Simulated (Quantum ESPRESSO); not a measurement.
# ZnS under biaxial strain, [111] free, part 2 of 3

How do the gap, the valleys and the masses of ZnS change in a film strained to its substrate, grown along [111]? The cell was relaxed beforehand at this level; its volume lies 2.0 % over that of the starting entry.

Quantum ESPRESSO 7.5; DFT PBE, scalar-relativistic, plane waves, GBRV ultrasoft pseudopotentials.

So far, gap (eV): step 4 (band edges, strain +0 %) 2.02; step 6 (strain -0.005) 2.04; step 8 (strain 0.005) 1.96.

The database entry behind the starting cell differs from later determinations by our own check (about 0.1 % short), so it need not match the best structure at ambient conditions.

## (9) Cell, strain -1 %

The cell differs from the one that the last finished run ended in (α 60.4 → 59.3°, β 60.4 → 59.3°, γ 60.4 → 59.3°; other edges change by under 0.2 %).

relax.in reads:

```
 &control
    calculation='relax',
    prefix='x',
    outdir='./tmp',
    pseudo_dir='./pseudo',
    tprnfor=.true.,
    tstress=.true.,
    forc_conv_thr=1.5d-04,
    etot_conv_thr=1.0d-06,
    nstep=40,
 /
 &system
    ibrav=0,
    nat=2,
    ntyp=2,
    ecutwfc=45.0,
    ecutrho=270.0,
    occupations='smearing',
    smearing='gaussian',
    degauss=0.001,
 /
 &electrons
    conv_thr=1.0d-10,
    mixing_beta=0.7,
    electron_maxstep=100,
 /
 &ions
 /
ATOMIC_SPECIES
 Zn     65.3800  Zn.upf
 S      32.0600  S.upf
CELL_PARAMETERS angstrom
     0.028863973    2.721263430    2.721263430
     2.721263430    0.028863973    2.721263430
     2.721263430    2.721263430    0.028863973
ATOMIC_POSITIONS crystal
 Zn     0.750000000   0.750000000   0.750000000
 S      0.000000000   0.000000000   0.000000000
K_POINTS automatic
 8 8 8 0 0 0
```

Started as:

```bash
$ OMP_NUM_THREADS=1 mpirun -n 4 pw.x -nk 4 -in relax.in > relax.out
```

Output:

```text
[banner, memory and clock lines left out]
Program PWSCF v.7.5

     Message from routine setup:
     using ibrav=0 with symmetry is DISCOURAGED, use correct ibrav instead

     G-vector sticks info

     bravais-lattice index     =            0
     lattice parameter (alat)  =       7.2727  a.u.
     unit-cell volume          =     267.6537 (a.u.)^3
     number of atoms/cell      =            2
     number of atomic types    =            2
[...]
bfgs converged in   6 scf cycles and   5 bfgs steps
     (criteria: energy <  1.0E-06 Ry, force <  1.5E-04 Ry/Bohr)

     End of BFGS Geometry Optimization

     Final energy             =    -485.7706952061 Ry

     File ./tmp/x.bfgs deleted, as requested
Begin final coordinates

ATOMIC_POSITIONS (crystal)
Zn               0.7509382506        0.7509382506        0.7509382506
S               -0.0009382506       -0.0009382506       -0.0009382506
End final coordinates

     XML data file, charge density, pseudopotentials, collected wavefunctions
[key lines of the parts left out:]
!    total energy              =    -485.77069521 Ry
the Fermi energy is     8.0257 ev
convergence has been achieved in   3 iterations
```

The job ended after 26 s (4 MPI ranks of Arm Neoverse V2, shared host; peak memory 0.13 GiB).

Step by step:

| step | energy less that of the first step (eV) | largest force (eV/Å) |
| --- | --- | --- |
| 1 | 0.0000 | 0.0953 |
| 2 | -0.0003 | 0.0752 |
| 3 | -0.0006 | 0.0520 |
| 4 | -0.0008 | 0.0168 |
| 5 | -0.0009 | 0.0004 |
| 6 | -0.0009 | 0.0002 |

The relaxed structure:

```
Zn S
1.0
     0.02886    2.72126    2.72126
     2.72126    0.02886    2.72126
     2.72126    2.72126    0.02886
Zn S
1 1
Direct
  0.75094 0.75094 0.75094
  0.99906 0.99906 0.99906
```

With a free strain of +0.59 %, built into this cell, the stress on the free axis is gone.

## (10) Band edges, strain -1 %

bands.in reads:

```
 &control
  verbosity = 'high'
    calculation='bands',
    prefix='x',
    outdir='./tmp',
    pseudo_dir='./pseudo',
 /
 &system
  nbnd = 21
    ibrav=0,
    nat=2,
    ntyp=2,
    ecutwfc=45.0,
    ecutrho=270.0,
    occupations='smearing',
    smearing='gaussian',
    degauss=0.001,
 /
 &electrons
  diago_full_acc = .true.
  diago_thr_init = 1.0d-9
    conv_thr=1.0d-10,
    mixing_beta=0.7,
    electron_maxstep=100,
 /
 ATOMIC_SPECIES
 Zn     65.3800  Zn.upf
 S      32.0600  S.upf
CELL_PARAMETERS angstrom
     0.028863973    2.721263430    2.721263430
     2.721263430    0.028863973    2.721263430
     2.721263430    2.721263430    0.028863973
ATOMIC_POSITIONS crystal
 Zn     0.750938251   0.750938251   0.750938251
 S     -0.000938251  -0.000938251  -0.000938251
K_POINTS crystal
 106
   0.000000000  0.000000000  0.000000000 1
   0.000036751  0.003464820  0.003464820 1
   0.003464820  0.000036751  0.003464820 1
   0.003464820  0.003464820  0.000036751 1
   0.002475985  0.002475985  0.004899996 1
  -0.002424011  0.002424011  0.000000000 1
   0.002475985  0.004899996  0.002475985 1
  -0.002424011  0.000000000  0.002424011 1
      [... 98 more points cut here ...]
```

Started as:

```bash
$ OMP_NUM_THREADS=1 mpirun -n 4 pw.x -nk 4 -in bands.in > bands.out
```

Output:

```text
[banner, memory and clock lines left out]
Program PWSCF v.7.5

     Atomic positions and unit cell read from directory:
     ./tmp/x.save/

     Message from routine setup:
     using ibrav=0 with symmetry is DISCOURAGED, use correct ibrav instead

     G-vector sticks info

     bravais-lattice index     =            0
     lattice parameter (alat)  =       7.2727  a.u.
     unit-cell volume          =     267.6537 (a.u.)^3
     number of atoms/cell      =            2
     number of atomic types    =            2
     number of electrons       =        26.00
[...]
13.1201  18.2968  18.2989  18.5239  21.1738

          k = 0.0000 0.0049 0.0000 (  1375 PWs)   bands (ev):

[...]
13.1201  18.2968  18.2989  18.5239  21.1738

          k = 0.0000 0.0000 0.0049 (  1375 PWs)   bands (ev):

[...]
13.1201  18.2968  18.2989  18.5239  21.1738

     [... levels at further points cut ...]
          k = 0.0106-0.0106-0.0106 (  1377 PWs)   bands (ev):

  -118.1895 -72.3588 -72.3588 -72.3583  -6.4309   0.3564   0.3668   0.3671
     0.8570   0.8570   6.6131   6.6844   6.7025   8.7722  12.9238  13.1165
    13.1236  18.2851  18.2863  18.5386  21.1850

     XML data file, pseudopotentials, collected wavefunctions
```

The job ended after 6.2 s (4 MPI ranks; peak memory 0.13 GiB).

Principal masses from central differences at 0.008 and 0.03 1/Å; none where several bands meet, where no mass tensor could be fitted or where the gap at the point is too small for a parabola; 0.04 and 0.08 1/Å away from Γ, extrapolated to zero step, since the plane-wave count jumps with k. Band extrema:

| band | point | k1 | k2 | k3 | valleys in the zone | degeneracy | E - E_VBM (eV) | direct gap there (eV) | m1 (m_e) | m2 (m_e) | m3 (m_e) | DOS mass of one valley (m_e) | conductivity mass (m_e) | non-parabolicity (1/eV) |
| --- | --- | --- | --- | --- | --- | --- | --- | --- | --- | --- | --- | --- | --- | --- |
| conduction | Γ | 0 | 0 | 0 | 1 | 1 | 2.048 | 2.048 | 0.163 | 0.174 | 0.174 | 0.17 | 0.17 | - |
| valence | Γ | 0 | 0 | 0 | 1 | 2 | 0 | 2.048 | - | - | - | - | - | - |

The gap is 2.048 eV, +27 meV against the first member of the series.

## (11) Cell, strain +1 %

The cell differs from the one that the last finished run ended in (α 59.3 → 60.7°, β 59.3 → 60.7°, γ 59.3 → 60.7°; other edges change by under 0.2 %).

relax.in, as its differences from that of step 9:

```diff
@@ -32,5 +32,5 @@
 CELL_PARAMETERS angstrom
-     0.028863973    2.721263430    2.721263430
-     2.721263430    0.028863973    2.721263430
-     2.721263430    2.721263430    0.028863973
+    -0.029226585    2.717564780    2.717564780
+     2.717564780   -0.029226585    2.717564780
+     2.717564780    2.717564780   -0.029226585
 ATOMIC_POSITIONS crystal
```

Started as:

```bash
$ OMP_NUM_THREADS=1 mpirun -n 4 pw.x -nk 4 -in relax.in > relax.out
```

Output:

```text
[banner, memory and clock lines left out]
Program PWSCF v.7.5

     Message from routine setup:
     using ibrav=0 with symmetry is DISCOURAGED, use correct ibrav instead

     G-vector sticks info

     bravais-lattice index     =            0
     lattice parameter (alat)  =       7.2628  a.u.
     unit-cell volume          =     275.2429 (a.u.)^3
     number of atoms/cell      =            2
     number of atomic types    =            2
[...]
bfgs converged in   6 scf cycles and   5 bfgs steps
     (criteria: energy <  1.0E-06 Ry, force <  1.5E-04 Ry/Bohr)

     End of BFGS Geometry Optimization

     Final energy             =    -485.7708522306 Ry

     File ./tmp/x.bfgs deleted, as requested
Begin final coordinates

ATOMIC_POSITIONS (crystal)
Zn               0.7491107672        0.7491107672        0.7491107672
S                0.0008892328        0.0008892328        0.0008892328
End final coordinates

     XML data file, charge density, pseudopotentials, collected wavefunctions
[key lines of the parts left out:]
!    total energy              =    -485.77085223 Ry
the Fermi energy is     7.4565 ev
convergence has been achieved in   3 iterations
```

Run time: 26 s. Hardware: 4 MPI ranks; peak memory 0.13 GiB; 1.7 min of CPU time.

With a free strain of -0.61 %, built into this cell, the stress on the free axis is gone.

## (12) Band edges, strain +1 %

bands.in reads:

```
 &control
  verbosity = 'high'
    calculation='bands',
    prefix='x',
    outdir='./tmp',
    pseudo_dir='./pseudo',
 /
 &system
  nbnd = 21
    ibrav=0,
    nat=2,
    ntyp=2,
    ecutwfc=45.0,
    ecutrho=270.0,
    occupations='smearing',
    smearing='gaussian',
    degauss=0.001,
 /
 &electrons
  diago_full_acc = .true.
  diago_thr_init = 1.0d-9
    conv_thr=1.0d-10,
    mixing_beta=0.7,
    electron_maxstep=100,
 /
 ATOMIC_SPECIES
 Zn     65.3800  Zn.upf
 S      32.0600  S.upf
CELL_PARAMETERS angstrom
    -0.029226585    2.717564780    2.717564780
     2.717564780   -0.029226585    2.717564780
     2.717564780    2.717564780   -0.029226585
ATOMIC_POSITIONS crystal
 Zn     0.749110767   0.749110767   0.749110767
 S      0.000889233   0.000889233   0.000889233
K_POINTS crystal
 106
   0.000000000  0.000000000  0.000000000 1
  -0.000037212  0.003460111  0.003460111 1
   0.003460111 -0.000037212  0.003460111 1
   0.003460111  0.003460111 -0.000037212 1
   0.002420355  0.002420355  0.004893336 1
  -0.002472981  0.002472981  0.000000000 1
   0.002420355  0.004893336  0.002420355 1
  -0.002472981  0.000000000  0.002472981 1
      [... 98 more points cut here ...]
```

Started as:

```bash
$ OMP_NUM_THREADS=1 mpirun -n 4 pw.x -nk 4 -in bands.in > bands.out
```

Output:

```text
[banner, memory and clock lines left out]
Program PWSCF v.7.5

     Atomic positions and unit cell read from directory:
     ./tmp/x.save/

     Message from routine setup:
     using ibrav=0 with symmetry is DISCOURAGED, use correct ibrav instead

     G-vector sticks info

     bravais-lattice index     =            0
     lattice parameter (alat)  =       7.2628  a.u.
     unit-cell volume          =     275.2429 (a.u.)^3
     number of atoms/cell      =            2
     number of atomic types    =            2
     number of electrons       =        26.00
[...]
12.8280  17.8865  17.8886  17.9857  20.7132

          k = 0.0000 0.0049 0.0000 (  1407 PWs)   bands (ev):

[...]
12.8280  17.8865  17.8886  17.9857  20.7133

          k = 0.0000 0.0000 0.0049 (  1407 PWs)   bands (ev):

[...]
12.8280  17.8865  17.8886  17.9857  20.7135

     [... levels at further points cut ...]
          k = 0.0106-0.0106-0.0106 (  1407 PWs)   bands (ev):

  -118.5061 -72.6758 -72.6754 -72.6754  -6.6226   0.0825   0.0828   0.0904
     0.5459   0.5459   6.2467   6.2669   6.3408   8.2728  12.6176  12.6239
    12.8306  17.8754  17.8760  18.0003  20.6975

     XML data file, pseudopotentials, collected wavefunctions
```

Elapsed: 6.3 s, on 4 MPI ranks; peak memory 0.13 GiB.

Principal masses from central differences at 0.008 and 0.03 1/Å; none where several bands meet, where no mass tensor could be fitted or where the gap at the point is too small for a parabola; 0.04 and 0.08 1/Å away from Γ, extrapolated to zero step, since the plane-wave count jumps with k. Band extrema:

| band | point | k1 | k2 | k3 | valleys in the zone | degeneracy | E - E_VBM (eV) | direct gap there (eV) | m1 (m_e) | m2 (m_e) | m3 (m_e) | DOS mass of one valley (m_e) | conductivity mass (m_e) | non-parabolicity (1/eV) |
| --- | --- | --- | --- | --- | --- | --- | --- | --- | --- | --- | --- | --- | --- | --- |
| conduction | Γ | 0 | 0 | 0 | 1 | 1 | 1.907 | 1.907 | 0.161 | 0.161 | 0.171 | 0.164 | 0.164 | - |
| valence | Γ | 0 | 0 | 0 | 1 | 1 | 0 | 1.907 | 0.146 | 1.77 | 1.77 | 0.77 | 0.376 | - |

The gap is 1.907 eV, -114 meV against the first member of the series.

## (13) Cell, strain -1.5 %

The cell differs from the one that the last finished run ended in (α 60.7 → 58.9°, β 60.7 → 58.9°, γ 60.7 → 58.9°; other edges change by under 0.2 %).

relax.in, as its differences from that of step 11:

```diff
@@ -32,5 +32,5 @@
 CELL_PARAMETERS angstrom
-    -0.029226585    2.717564780    2.717564780
-     2.717564780   -0.029226585    2.717564780
-     2.717564780    2.717564780   -0.029226585
+     0.043561875    2.722363355    2.722363355
+     2.722363355    0.043561875    2.722363355
+     2.722363355    2.722363355    0.043561875
 ATOMIC_POSITIONS crystal
```

Started as:

```bash
$ OMP_NUM_THREADS=1 mpirun -n 4 pw.x -nk 4 -in relax.in > relax.out
```

Output:

```text
[banner, memory and clock lines left out]
Program PWSCF v.7.5

     Message from routine setup:
     using ibrav=0 with symmetry is DISCOURAGED, use correct ibrav instead

     G-vector sticks info

     bravais-lattice index     =            0
     lattice parameter (alat)  =       7.2759  a.u.
     unit-cell volume          =     265.7753 (a.u.)^3
     number of atoms/cell      =            2
     number of atomic types    =            2
[...]
bfgs converged in   6 scf cycles and   5 bfgs steps
     (criteria: energy <  1.0E-06 Ry, force <  1.5E-04 Ry/Bohr)

     End of BFGS Geometry Optimization

     Final energy             =    -485.7703057026 Ry

     File ./tmp/x.bfgs deleted, as requested
Begin final coordinates

ATOMIC_POSITIONS (crystal)
Zn               0.7514317372        0.7514317372        0.7514317372
S               -0.0014317372       -0.0014317372       -0.0014317372
End final coordinates

     XML data file, charge density, pseudopotentials, collected wavefunctions
[key lines of the parts left out:]
!    total energy              =    -485.77030570 Ry
the Fermi energy is     8.1300 ev
convergence has been achieved in   5 iterations
```

Wall time 26 s (4 MPI ranks); peak memory 0.13 GiB.

With a free strain of +0.90 %, built into this cell, the stress on the free axis is gone.

## (14) Band edges, strain -1.5 %

bands.in reads:

```
 &control
  verbosity = 'high'
    calculation='bands',
    prefix='x',
    outdir='./tmp',
    pseudo_dir='./pseudo',
 /
 &system
  nbnd = 21
    ibrav=0,
    nat=2,
    ntyp=2,
    ecutwfc=45.0,
    ecutrho=270.0,
    occupations='smearing',
    smearing='gaussian',
    degauss=0.001,
 /
 &electrons
  diago_full_acc = .true.
  diago_thr_init = 1.0d-9
    conv_thr=1.0d-10,
    mixing_beta=0.7,
    electron_maxstep=100,
 /
 ATOMIC_SPECIES
 Zn     65.3800  Zn.upf
 S      32.0600  S.upf
CELL_PARAMETERS angstrom
     0.043561875    2.722363355    2.722363355
     2.722363355    0.043561875    2.722363355
     2.722363355    2.722363355    0.043561875
ATOMIC_POSITIONS crystal
 Zn     0.751431737   0.751431737   0.751431737
 S     -0.001431737  -0.001431737  -0.001431737
K_POINTS crystal
 106
   0.000000000  0.000000000  0.000000000 1
   0.000055465  0.003466221  0.003466221 1
   0.003466221  0.000055465  0.003466221 1
   0.003466221  0.003466221  0.000055465 1
   0.002490208  0.002490208  0.004901976 1
  -0.002411769  0.002411769  0.000000000 1
   0.002490208  0.004901976  0.002490208 1
  -0.002411769  0.000000000  0.002411769 1
      [... 98 more points cut here ...]
```

Started as:

```bash
$ OMP_NUM_THREADS=1 mpirun -n 4 pw.x -nk 4 -in bands.in > bands.out
```

Output:

```text
[banner, memory and clock lines left out]
Program PWSCF v.7.5

     Atomic positions and unit cell read from directory:
     ./tmp/x.save/

     Message from routine setup:
     using ibrav=0 with symmetry is DISCOURAGED, use correct ibrav instead

     G-vector sticks info

     bravais-lattice index     =            0
     lattice parameter (alat)  =       7.2759  a.u.
     unit-cell volume          =     265.7753 (a.u.)^3
     number of atoms/cell      =            2
     number of atomic types    =            2
     number of electrons       =        26.00
[...]
13.2510  18.4034  18.4056  18.6636  21.2819

          k = 0.0000 0.0049 0.0000 (  1375 PWs)   bands (ev):

[...]
13.2510  18.4034  18.4056  18.6636  21.2819

          k = 0.0000 0.0000 0.0049 (  1375 PWs)   bands (ev):

[...]
13.2510  18.4034  18.4056  18.6636  21.2819

     [... levels at further points cut ...]
          k = 0.0106-0.0106-0.0106 (  1375 PWs)   bands (ev):

  -118.1092 -72.2785 -72.2785 -72.2777  -6.3812   0.4232   0.4401   0.4404
     0.9359   0.9359   6.6791   6.7983   6.8164   8.8933  12.9565  13.2472
    13.2545  18.3912  18.3931  18.6785  21.2960

     XML data file, pseudopotentials, collected wavefunctions
```

The job ended after 6.2 s (4 MPI ranks; peak memory 0.13 GiB; 24 s of CPU time).

Principal masses from central differences at 0.008 and 0.03 1/Å; none where several bands meet, where no mass tensor could be fitted or where the gap at the point is too small for a parabola; 0.04 and 0.08 1/Å away from Γ, extrapolated to zero step, since the plane-wave count jumps with k. Band extrema:

| band | point | k1 | k2 | k3 | valleys in the zone | degeneracy | E - E_VBM (eV) | direct gap there (eV) | m1 (m_e) | m2 (m_e) | m3 (m_e) | DOS mass of one valley (m_e) | conductivity mass (m_e) | non-parabolicity (1/eV) |
| --- | --- | --- | --- | --- | --- | --- | --- | --- | --- | --- | --- | --- | --- | --- |
| conduction | Γ | 0 | 0 | 0 | 1 | 1 | 2.055 | 2.055 | 0.16 | 0.178 | 0.178 | 0.171 | 0.171 | - |
| valence | Γ | 0 | 0 | 0 | 1 | 2 | 0 | 2.055 | - | - | - | - | - | - |

The gap is 2.055 eV, +34 meV against the first member of the series.

## (15) Cell, strain +1.5 %

The cell differs from the one that the last finished run ended in (a 3.850 → 3.842 Å, b 3.850 → 3.842 Å, c 3.850 → 3.842 Å, α 58.9 → 61.1°, β 58.9 → 61.1°, γ 58.9 → 61.1°).

relax.in, as its differences from that of step 13:

```diff
@@ -32,5 +32,5 @@
 CELL_PARAMETERS angstrom
-     0.043561875    2.722363355    2.722363355
-     2.722363355    0.043561875    2.722363355
-     2.722363355    2.722363355    0.043561875
+    -0.043561875    2.716827467    2.716827467
+     2.716827467   -0.043561875    2.716827467
+     2.716827467    2.716827467   -0.043561875
 ATOMIC_POSITIONS crystal
```

Started as:

```bash
$ OMP_NUM_THREADS=1 mpirun -n 4 pw.x -nk 4 -in relax.in > relax.out
```

Output:

```text
[banner, memory and clock lines left out]
Program PWSCF v.7.5

     Message from routine setup:
     using ibrav=0 with symmetry is DISCOURAGED, use correct ibrav instead

     G-vector sticks info

     bravais-lattice index     =            0
     lattice parameter (alat)  =       7.2611  a.u.
     unit-cell volume          =     277.1619 (a.u.)^3
     number of atoms/cell      =            2
     number of atomic types    =            2
[...]
bfgs converged in   6 scf cycles and   5 bfgs steps
     (criteria: energy <  1.0E-06 Ry, force <  1.5E-04 Ry/Bohr)

     End of BFGS Geometry Optimization

     Final energy             =    -485.7705601180 Ry

     File ./tmp/x.bfgs deleted, as requested
Begin final coordinates

ATOMIC_POSITIONS (crystal)
Zn               0.7486980602        0.7486980602        0.7486980602
S                0.0013019398        0.0013019398        0.0013019398
End final coordinates

     XML data file, charge density, pseudopotentials, collected wavefunctions
[key lines of the parts left out:]
!    total energy              =    -485.77056012 Ry
the Fermi energy is     7.3142 ev
convergence has been achieved in   4 iterations
```

Wall time 26 s (4 MPI ranks); peak memory 0.13 GiB; 1.8 min of CPU time.

With a free strain of -0.90 %, built into this cell, the stress on the free axis is gone.

(Continued in part 3 of 3.)

[Launcher and loader lines and one remark on files are left out of these logs.]

[Logs are printed without paths, hosts, clocks, repeated set-up lines and the standing remarks that a program may print on its own settings, such as how far it seeks lower states.]

[Hosts, paths, dates, database ids (printed as entryN), source tags and the programs' standing remarks are cut or masked in the printed files.]
